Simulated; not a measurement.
# Screened on-site repulsion U and Hund's J of the Mn t₂g orbitals in layered MnBr₂

A Hubbard model for the Mn t₂g bands of rhombohedral, layered MnBr₂, built on its non-magnetic parent state, needs two energies: the repulsion $U$ and Hund's exchange $J$. A constrained-RPA run supplies both. Before using them I check by hand how far the screening should reduce the bare values, and why it should spare $J$.

## What the constraint leaves in

I write $v$ for the Coulomb interaction and split the polarisability into transitions inside the t₂g bands, $P_t$, and all others, $P_r$. The fully screened interaction $W$ obeys

$$W^{-1}=v^{-1}-P_r-P_t .$$

The Hubbard model will treat $P_t$ itself, so I must not count it twice. Leaving it out gives

$$(v^{-1}-P_r)^{-1}=(1-vP_r)^{-1}v=\varepsilon_r^{-1}v,\qquad U=\langle\phi\phi|\varepsilon_r^{-1}v|\phi\phi\rangle .$$

Transitions from t₂g to e_g and between Br p and Mn d remain in $\varepsilon_r$.

## A Gaussian orbital in a uniform medium

I replace the orbital density by a normalised Gaussian, because for a net charge its overall size matters most:

$$\rho(r)=\frac{e^{-r^2/2\sigma^2}}{(2\pi\sigma^2)^{3/2}},\qquad |f(q)|^2=e^{-\sigma^2q^2}.$$

Next I treat the crystal as homogeneous, so that each wavenumber is screened separately. This drops the coupling between $\mathbf q+\mathbf G$ and $\mathbf q+\mathbf G'$, which records where in the cell the polarisable charge sits. With $e^2$ short for $e^2/4\pi\varepsilon_0$,

$$U=\int\frac{d^3q}{(2\pi)^3}\,\frac{4\pi e^2}{q^2}\,\frac{|f(q)|^2}{\varepsilon_r(q)}=\frac{2e^2}{\pi}\int_0^\infty\frac{e^{-\sigma^2q^2}}{\varepsilon_r(q)}\,dq .$$

Without screening, the integral is $\sqrt\pi/2\sigma$, so

$$V_0=\frac{e^2}{\sqrt\pi\,\sigma}.$$

If $\varepsilon_r^{-1}(q)$ never falls below its long-wave value, then $U\ge V_0/\varepsilon_r(0)$. Simple division is therefore the lower bound of the homogeneous picture.

## The dielectric function between long and short waves

I put all the oscillator strength at each $q$ into one pole at $\omega_q$. The f-sum rule fixes its weight:

$$\varepsilon^{-1}(q)=1-\frac{\omega_p^2}{\omega_q^2}\quad\Rightarrow\quad \varepsilon(q)=1+\left[\frac{\omega_q^2-\omega_p^2}{\omega_p^2}\right]^{-1}.$$

For the bracket I add three terms, each chosen to give a known limit: the long-wave constant, Thomas-Fermi screening, and free-electron recoil with $\hbar\omega_q\to\hbar^2q^2/2m_0$. Hence

$$\varepsilon_r(q)=1+\left[\frac{1}{\varepsilon_r(0)-1}+\frac{q^2}{q_{TF}^2}+\left(\frac{\hbar^2q^2/2m_0}{\hbar\omega_p}\right)^2\right]^{-1}.$$

For free electrons, $k_F=(3\pi^2n)^{1/3}$ and $\partial n/\partial E_F=m_0k_F/\pi^2\hbar^2$. Thus

$$q_{TF}^2=4\pi e^2\frac{\partial n}{\partial E_F}=\frac{4k_F}{\pi a_B}.$$

## Numbers for U

The bare integrals and the long-wave screening come from the same run as the reference, so I am testing only the way they are combined. Starting structures of one or more of the runs came from the Materials Project.

| quantity | symbol | value | unit | origin |
| --- | --- | --- | --- | --- |
| volume of the cell | $V$ | 85.85 | Å³ | from the cell |
| valence electrons in the cell: 1 Mn × 7 + 2 Br × 7 | $N$ | 21 | – | counted from the periodic table |
| bare on-site repulsion, mean over the orbitals of the metal shell | $V_0$ | 17.09 | eV | computed [1] |
| bare Hund exchange | $J_0$ | 0.592 | eV | computed [1] |
| long-wave limit of the constrained inverse dielectric function | $\varepsilon_r^{-1}(0)$ | 0.136 | – | computed [1] |

[1] Computed: unnamed code, constrained RPA on LDA, plane waves, PAW.

Constants: $\hbar^2/2m_0$ = 3.81 eV Å²; $e^2/4\pi\varepsilon_0$ = 14.4 eV Å; $a_B$ = 0.52918 Å.

The valence density is

$$n=\frac NV=\frac{21}{85.85\ \text{Å}^3}=0.2446\ \text{Å}^{-3}.$$

The plasma energy follows from the restoring field of a displaced electron gas:

$$\hbar\omega_p=\sqrt{8\pi n\,e^2\,\frac{\hbar^2}{2m_0}}=\sqrt{8\pi\times0.2446\times14.40\times3.810}\ \text{eV}=18.37\ \text{eV}.$$

I fix the width by requiring the Gaussian to reproduce the bare repulsion:

$$\sigma=\frac{14.40\ \text{eV Å}}{\sqrt\pi\times17.09\ \text{eV}}=0.4754\ \text{Å}.$$

The long-wave constant and the simple division are

$$\varepsilon_r(0)=\frac1{0.136}=7.35,\qquad U^{(0)}=17.09\ \text{eV}\times0.136=2.32\ \text{eV}.$$

For the wavenumber-dependent model,

$$q_{TF}=\sqrt{\frac{4(3\pi^2\times0.2446)^{1/3}}{\pi\times0.52918}}\ \text{Å}^{-1}=2.158\ \text{Å}^{-1}.$$

I evaluate the integral by the midpoint rule, with intervals of 0.5 Å⁻¹ from zero to 5.5 Å⁻¹.

form factor and single-pole inverse dielectric function at the centres of intervals of 0.5 1/Å (from the two formulas):

| q (1/Å) | exp(−σ²q²) | 1/ε(q) | product |
| --- | --- | --- | --- |
| 0.25 | 0.986 | 0.146 | 0.144 |
| 0.75 | 0.881 | 0.226 | 0.199 |
| 1.25 | 0.702 | 0.374 | 0.263 |
| 1.75 | 0.501 | 0.549 | 0.275 |
| 2.25 | 0.318 | 0.701 | 0.223 |
| 2.75 | 0.181 | 0.809 | 0.146 |
| 3.25 | 0.0919 | 0.878 | 0.0807 |
| 3.75 | 0.0417 | 0.921 | 0.0384 |
| 4.25 | 0.0169 | 0.948 | 0.0160 |
| 4.75 | 0.00610 | 0.964 | 0.00588 |
| 5.25 | 0.00197 | 0.975 | 0.00192 |

The last column adds up to 1.39, so

$$U^{(1)}=\frac{2\times14.40\ \text{eV Å}}{\pi}\times1.39\times0.5\ \text{Å}^{-1}=6.37\ \text{eV}.$$

As a check on the intervals, summing the form-factor column instead returns $V_0$ to within about one part in a thousand.

## Numbers for J

Hund's exchange is the self-interaction of the overlap density $\phi_1\phi_2$. Orthogonality makes its net charge zero, so its form factor vanishes at $q=0$. Long waves, which are screened best, therefore contribute little.

For a multipole of order $L$ with the same Gaussian envelope, the weight is $q^{2L}e^{-\sigma^2q^2}$. Setting its derivative to zero gives a peak at $\sqrt L/\sigma$. The dipolar case sets the scale:

$$q_J=\frac1\sigma=\frac1{0.4754\ \text{Å}}=2.10\ \text{Å}^{-1}.$$

Two d orbitals have the same parity, so their overlap has no dipole. It starts at $L=2$ and reaches $L=4$. I take $2q_J$, the upper end of that range, and screen the whole of $J_0$ at this one wavenumber:

$$J^{(1)}=\frac{J_0}{\varepsilon_r(2q_J)}=\frac{0.592\ \text{eV}}{1+1/(3.945+13.39)}=0.56\ \text{eV}.$$

Here 3.945 is the sum of the long-wave and Thomas-Fermi terms, and 13.39 is the recoil term.

## Against the full calculation

The reference is constrained RPA on LDA bands, computed using plane waves and PAW.

| quantity | estimate | reference | unit | estimate less reference |
| --- | --- | --- | --- | --- |
| simple division, against the constrained-RPA U | 2.32 | 1.98 (a) | eV | +0.340 (+17.2 %) |
| homogeneous model, against the same | 6.37 | 1.98 (a) | eV | +4.39 (+222 %) |
| J, against the constrained-RPA J | 0.56 | 0.37 (a) | eV | +0.190 (+51 %) |

(a) Full calculation, as in [1].

In the full calculation $U$ is smaller than $V_0$ by a factor of about 8.6, while $J$ is smaller than $J_0$ by only about 1.6. The hand argument explains why $J$ is largely spared, but it does not give reliable screened values.

The homogeneous model misses $U$ by 4.39 eV, more than twice the reference itself. The electron density cannot be the main cause: $q_{TF}$ varies only as $n^{1/6}$, so doubling $n$ raises it by about 12 %. More telling, the computed $U$ lies below the lower bound derived above. Adjusting the rise of $\varepsilon_r^{-1}(q)$ cannot cross that bound; the uniform medium itself has to go. The physical cause I would argue for is local: an added t₂g electron pushes Mn d charge in the hybridised Br p bands back towards Br, which screens the site more strongly than the cell average shows.

Simple division comes within 0.34 eV because two errors nearly cancel. It screens short waves too strongly, which within the model is worth the difference between the two estimates, 6.37 eV less 2.32 eV. It also omits the local response, which acts the other way.

For $J$, part of the miss is my choice of wavenumber. At the quadrupole peak, near 3 Å⁻¹, the table would put $J$ at roughly 0.5 eV, still too high. I attribute much of the remainder to t₂g–e_g transitions on the same Mn atom. In an octahedral field some of their transition densities have the symmetry of the t₂g overlap density, so they can screen $J$ without moving any net charge.

The reference has its own limits. It is non-magnetic by constraint, with all five d electrons in the t₂g bands, whereas Mn²⁺ in the real bromide is high-spin, with both t₂g and e_g orbitals half filled. A model of the t₂g bands alone therefore cannot describe the real magnetism. Its $U$ and $J$ belong to that parent state and to the chosen orbitals and energy window.

## Where the formulas hold

- **Orbital size:** Simple division needs an orbital much wider than the distance over which screening develops. The homogeneous integral needs one spread over several atoms. Here $1/\sigma$ is close to $q_{TF}$, and the full dielectric matrix must take over.
- **Frequency:** The static values apply well below the transitions kept in $\varepsilon_r$. Above the plasmon energy, $U$ rises towards $V_0$.
- **Temperature and doping:** The estimate holds while thermal energies are small against those transitions and added carriers leave the bands nearly unchanged. Beyond that, $P_r$ must be recomputed.
- **Thickness:** The bulk constant applies to a thick crystal. In a single layer the field escapes into the vacuum, and two-dimensional, wavenumber-dependent screening replaces it.
- **Coupling:** RPA is reasonable while the screening electrons respond nearly independently. With strong local moments, a magnetic parent state and corrections beyond RPA are needed.

The run (SCF and constrained RPA, LDA, MnBr2, 3 atoms, k-mesh 12×12×12, cutoff 420 eV, screening k-mesh 6×6×6) took 15 min on 4 threads of Arm Neoverse V1, shared host.
